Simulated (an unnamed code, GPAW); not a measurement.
# Accuracy in the optics of TiMn3P (model structure)

Aim: to see which settings the spectrum of TiMn3P (model structure) depends on. The cell was made here by substitution or stacking, whether or not such a phase is known. It was built so: All N replaced by P and Sn replaced by Ti in the Pm-3m structure of Mn3SnN. The cell is first relaxed with the unnamed code.

Method: DFT, revPBE, plane-wave PAW (GPAW data sets), scalar-relativistic, RPA, optical limit, in GPAW 26.7.0.

Most raw output is cut from this account.

## (1) The starting structure

The structure is cubic, space group Pm-3m (No. 221). The conventional cell has a = 4.392 Å, b = 4.392 Å, c = 4.392 Å, α = 90.00°, β = 90.00°, γ = 90.00°. Nearest to Mn lie 2 P at 2.20 Å and 4 Ti at 3.11 Å and 8 Mn at 3.11 Å. Nearest to Ti lie 12 Mn at 3.11 Å. P has 6 Mn at 2.20 Å nearest. All N replaced by P and Sn replaced by Ti in the Pm-3m structure of Mn3SnN. Farther neighbours are not listed.

As a file:

```cif
data_structure
_symmetry_space_group_name_H-M 'Pm-3m'
_symmetry_Int_Tables_number 221
_cell_length_a 4.3922
_cell_length_b 4.3922
_cell_length_c 4.3922
_cell_angle_alpha 90.000
_cell_angle_beta 90.000
_cell_angle_gamma 90.000
_cell_volume 84.73
loop_
_atom_site_label
_atom_site_type_symbol
_atom_site_symmetry_multiplicity
_atom_site_Wyckoff_symbol
_atom_site_fract_x
_atom_site_fract_y
_atom_site_fract_z
_atom_site_occupancy
Mn1 Mn 3 c 0.50000 0.50000 0.00000 1
Ti1 Ti 1 a 0.00000 0.00000 0.00000 1
P1 P 1 b 0.50000 0.50000 0.50000 1
```

## (2) Relaxation

Spectra hang on bond lengths, so the cell is first brought to its minimum.

This step: DFT, revPBE, plane-wave PAW, default files, scalar-relativistic, relaxation (unnamed code).

The input, input.yaml:

```yaml
crystal:
  lattice:
    - [4.39218182, 0.0, 0.0]
    - [0.0, 4.39218182, 0.0]
    - [0.0, 0.0, 4.39218182]
  atoms:
    - { symbol: Mn, position: [0.5, 0.5, 0.0], spin: 4.0 }
    - { symbol: Mn, position: [0.5, 0.0, 0.5], spin: 4.0 }
    - { symbol: Mn, position: [0.0, 0.5, 0.5], spin: 4.0 }
    - { symbol: Ti, position: [0.0, 0.0, 0.0], spin: 1.0 }
    - { symbol: P, position: [0.5, 0.5, 0.5] }
magnetization:
  spin_polarized: true
kpoints:
  mp_grid: { grid: [5, 5, 5] }
scf:
  occupations: { method: fermi_dirac, width: 0.05 }
hamiltonian:
  xc: revpbe
output:
  forces: true
  stress: true
  write_density: true
  write_potential: true
  elf: true
  volumetric_format: npy
relax:
  f_tol: 0.02
  max_steps: 50
  cell: {}
```

Launch:

```console
dft run input.yaml --threads 1 --pin off --max-ram 4096MiB --backend cpu --events-out ev --progress --plain --runs-dir out
```

Elapsed: 40 s, on 1 thread of Arm Neoverse V2, shared host; peak memory 0.41 GiB.

Relaxation path:

```
step  energy less that of the first step (eV)  largest force component (eV/Å)  pressure (GPa)  volume (Å³)
   1                                   0.0000                          0.0000           -3.84        84.73
   2                                  -0.0458                          0.0000           -2.31        82.43
   3                                  -0.0605                          0.0000            1.16        79.19
   4                                  -0.0637                          0.0000           -0.09        80.24
   5                                  -0.0637                          0.0000            0.00        80.17
  6*                                  -0.0622                          0.0000            0.01        80.17
```

Relaxation steps marked * repeat the geometry before them on a plane-wave basis chosen anew for their cell, so energy and pressure can jump there.

The run keeps the 48 symmetry operations that it works with, so distortions that break them were not tested.

```
conventional cell, symmetrised  before  after  change
                         a (Å)   4.392  4.312  -1.8 %
                         b (Å)   4.392  4.312  -1.8 %
                         c (Å)   4.392  4.312  -1.8 %
              volume (Å³/atom)   16.95  16.03  -5.4 %
```

The relaxed structure:

```xyz
5
Lattice="4.3118 0.0000 0.0000 0.0000 4.3118 0.0000 0.0000 0.0000 4.3118" Properties=species:S:1:pos:R:3 pbc="T T T"
Mn    2.1559    2.1559    0.0000
Mn    2.1559    0.0000    2.1559
Mn    0.0000    2.1559    2.1559
Ti    0.0000    0.0000    0.0000
P     2.1559    2.1559    2.1559
```

The relaxation ends with a pressure of 0.01 GPa.

## (3) Ground state

The self-consistent density comes first; it also tells whether there is a gap, which decides the occupations and the need for a Drude term.

This step: DFT, revPBE, plane-wave PAW (GPAW data sets), scalar-relativistic, ground state (GPAW 26.7.0).

The input, gs.py:

```python
from ase import Atoms
from ase.dft.bandgap import bandgap
from gpaw import GPAW, PW, FermiDirac

atoms = Atoms(['Mn', 'Mn', 'Mn', 'Ti', 'P'],
              cell=[[4.31183097, 0.00000000, 0.00000000],
                    [0.00000000, 4.31183097, 0.00000000],
                    [0.00000000, 0.00000000, 4.31183097]],
              scaled_positions=[[0.50000000, 0.50000000, 1.00000000],
                                [0.50000000, 1.00000000, 0.50000000],
                                [1.00000000, 0.50000000, 0.50000000],
                                [0.00000000, 0.00000000, 1.00000000],
                                [0.50000000, 0.50000000, 0.50000000]],
              pbc=[True, True, True])
atoms.set_initial_magnetic_moments([4.0, 4.0, 4.0, 1.0, 0.0])
atoms.calc = GPAW(mode=PW(450), xc='revPBE', kpts={'size': (5, 5, 5), 'gamma': True},
                  occupations=FermiDirac(0.05), maxiter=150, txt='gs.txt')
print('energy (eV)', atoms.get_potential_energy())
print('Fermi level (eV)', atoms.calc.get_fermi_level())
print('valence electrons', atoms.calc.get_number_of_electrons())
print('gap (eV)', bandgap(atoms.calc, output=None)[0])
print('direct gap (eV)', bandgap(atoms.calc, direct=True, output=None)[0])
print('moments', atoms.get_magnetic_moments().round(3).tolist())
atoms.calc.write('gs.gpw')
```

Launch:

```console
OMP_NUM_THREADS=1 python gs.py
```

Read-outs, printed or worked out from the files:

| Quantity | Value |
| --- | --- |
| energy | -38.71 eV |
| Fermi energy | 7.481 eV |
| electrons | 62 |
| site moments | 2.774, 2.774, 2.774, -1.13, -0.1 μB |

There are states at the Fermi level within the smearing, so the occupations stay smeared and the carriers get a Drude term.

## (4) Bands for the response

At the fixed density, many empty bands are solved on the mesh of the response, since the spectrum sums over them.

This step: DFT, revPBE, plane-wave PAW (GPAW data sets), scalar-relativistic, bands at fixed density (GPAW 26.7.0).

The input, nscf.py:

```python
from ase.dft.bandgap import bandgap
from gpaw import GPAW, FermiDirac

calc = GPAW('gs.gpw').fixed_density(kpts={'size': (8, 8, 8), 'gamma': True}, nbands=65, convergence={'bands': 59},
                                    occupations=FermiDirac(0.05), txt='nscf.txt')
print('gap (eV)', bandgap(calc, output=None)[0])
print('direct gap (eV)', bandgap(calc, direct=True, output=None)[0])
print('top band over the Fermi level (eV)', min(calc.get_eigenvalues(kpt=k)[58] for k in range(len(calc.get_ibz_k_points()))) - calc.get_fermi_level())
calc.write('full.gpw', mode='all')
```

Launch:

```console
OMP_NUM_THREADS=1 python nscf.py
```

## (5) Dielectric function, RPA

Local fields let the induced charge screen the field inside the cell, which as a rule lowers ε, most along directions where the density is uneven.

This step: DFT, revPBE, plane-wave PAW (GPAW data sets), scalar-relativistic, RPA, optical limit (GPAW 26.7.0).

The input, df.py:

```python
from gpaw.response.df import DielectricFunction

df = DielectricFunction('full.gpw', frequencies={'type': 'nonlinear', 'domega0': 0.03, 'omega2': 8},
                        ecut=50,
                        eta=0.1,
                        nbands=59,
                        rate=0.2,
                        txt='df.txt')
for direction in ['x']:
    df.get_dielectric_function(xc='RPA', direction=direction, filename=f'df_{direction}.csv')
```

Launch:

```console
OMP_NUM_THREADS=1 python df.py
```

Sum at mesh points, not converged in k. Im ε, E ∥ x against photon energy; read off at these points:

```
photon energy (eV)  Im ε, E ∥ x
              1.00         25.7
              1.50         20.0
              2.00         16.3
              2.50         12.5
              2.94         13.1
              3.00         12.8
              3.50         8.80
              4.00         7.34
              4.50         6.19
              4.75         7.38
              5.00         6.97
              5.50         5.89
              6.00         6.08
              6.50         5.58
              7.00         4.98
              7.50         3.60
              8.00         3.18
              8.50         3.20
              9.00         3.33
              9.50         3.05
             10.00         2.29
             10.50         1.84
             11.00         1.53
             11.50         1.33
             12.00         1.76
             12.50         1.13
             13.00        0.929
             13.50        0.940
             14.00        0.763
             14.50        0.780
```

## (6) Tetrahedron sum

Tetrahedron integration interpolates energies linearly between mesh points.

df.py, as its differences from that of step 5:

```diff
@@ -6,2 +6,3 @@
                         nbands=59,
+                        integrationmode='tetrahedron integration',
                         rate=0.2,
```

Launch:

```console
OMP_NUM_THREADS=1 python df.py
```

The tetrahedron sum gives smoother curves; where it departs from the point sum, at least one of the two isn't converged on this mesh.

The runs together. Im ε against photon energy; read off at these points:

```
photon energy (eV)  base run  tetrahedron sum
              1.00      25.7             26.3
              1.50      20.0             20.3
              2.00      16.3             16.2
              2.50      12.5             12.8
              2.94      13.1             12.6
              3.00      12.8             12.7
              3.50      8.80             9.03
              4.00      7.34             7.46
              4.50      6.19             5.92
              4.75      7.38             6.78
              5.00      6.97             6.86
              5.50      5.89             5.91
              6.00      6.08             6.61
              6.50      5.58             6.13
              7.00      4.98             4.83
              7.50      3.60             3.80
              8.00      3.18             3.09
              8.50      3.20             3.08
              9.00      3.33             3.36
              9.50      3.05             2.95
             10.00      2.29             2.39
             10.50      1.84             1.97
             11.00      1.53             1.64
             11.50      1.33             1.46
             12.00      1.76             1.58
             12.50      1.13             1.19
             13.00     0.929             1.05
             13.50     0.940            0.987
             14.00     0.763            0.764
             14.50     0.780            0.791
```

## (7) Fewer bands

The geometry of step 5 again, with the band count changed.

How many empty bands does the window need?

df.py, as its differences from that of step 6:

```diff
@@ -5,4 +5,3 @@
                         eta=0.1,
-                        nbands=59,
-                        integrationmode='tetrahedron integration',
+                        nbands=40,
                         rate=0.2,
```

Launch:

```console
OMP_NUM_THREADS=1 python df.py
```

The runs together. Im ε against photon energy; read off at these points:

```
photon energy (eV)  base run  fewer bands
              1.00      25.7         25.7
              1.50      20.0         19.9
              2.00      16.3         16.3
              2.50      12.5         12.4
              2.94      13.1         12.3
              3.00      12.8         12.0
              3.50      8.80         7.77
              4.00      7.34         5.54
              4.50      6.19         3.86
              4.75      7.38         3.82
              5.00      6.97         3.40
              5.50      5.89         2.46
              6.00      6.08         2.35
              6.50      5.58         1.50
              7.00      4.98         1.08
              7.50      3.60        0.560
              8.00      3.18            -
              8.50      3.20            -
              9.00      3.33            -
              9.50      3.05            -
             10.00      2.29            -
             10.50      1.84            -
             11.00      1.53            -
             11.50      1.33            -
             12.00      1.76            -
             12.50      1.13            -
             13.00     0.929            -
             13.50     0.940            -
             14.00     0.763            -
             14.50     0.780            -
```

## (8) Local-field cutoff, 130 eV

Local fields come from the short-wavelength part of the response; the cutoff sets how many plane waves describe it.

df.py, as its differences from that of step 7:

```diff
@@ -3,5 +3,5 @@
 df = DielectricFunction('full.gpw', frequencies={'type': 'nonlinear', 'domega0': 0.03, 'omega2': 8},
-                        ecut=50,
+                        ecut=130,
                         eta=0.1,
-                        nbands=40,
+                        nbands=59,
                         rate=0.2,
```

Launch:

```console
OMP_NUM_THREADS=1 python df.py
```

The runs together. The Im ε by photon energy; read off at these points:

```
photon energy (eV)  base run  local-field cutoff, 130 eV
              1.00      25.7                        25.7
              1.50      20.0                        19.7
              2.00      16.3                        16.0
              2.50      12.5                        12.3
              2.94      13.1                        12.8
              3.00      12.8                        12.6
              3.50      8.80                        8.63
              4.00      7.34                        7.16
              4.50      6.19                        5.99
              4.75      7.38                        7.18
              5.00      6.97                        6.83
              5.50      5.89                        5.81
              6.00      6.08                        6.02
              6.50      5.58                        5.53
              7.00      4.98                        4.97
              7.50      3.60                        3.59
              8.00      3.18                        3.16
              8.50      3.20                        3.14
              9.00      3.33                        3.30
              9.50      3.05                        3.04
             10.00      2.29                        2.30
             10.50      1.84                        1.85
             11.00      1.53                        1.53
             11.50      1.33                        1.32
             12.00      1.76                        1.78
             12.50      1.13                        1.14
             13.00     0.929                       0.933
             13.50     0.940                       0.942
             14.00     0.763                       0.765
             14.50     0.780                       0.780
```

## (9) Results

The carriers' damping of 0.2 eV is typed, not computed; it shapes the response at the lowest energies. The magnetic state comes from one start and need not be the lowest. In this version of GPAW the matrix elements of the optical limit are incomplete, which can lower ε − 1 by up to a tenth where first-row anions or d states rule, and shift it by more in d metals. GPAW's carrier term has the form −ωp²/(ω + i·rate)², which damps like twice the rate and fails at low energy, so the curves leave the lowest energies out. In the base run the sum runs over mesh points 0.18 Å⁻¹ apart with no interpolation, so peaks are partly noise of the mesh, and the Drude plasma energy, a sum over the Fermi surface, isn't converged.

[Machine, clock and banner lines and Python warnings are left out of the logs.]

[Logs are printed without paths, hosts, clocks, repeated set-up lines and the standing remarks that a program may print on its own settings, such as how far it seeks lower states.]

[Hosts, paths, dates, database ids (printed as entryN), source tags and the programs' standing remarks are cut or masked in the printed files.]
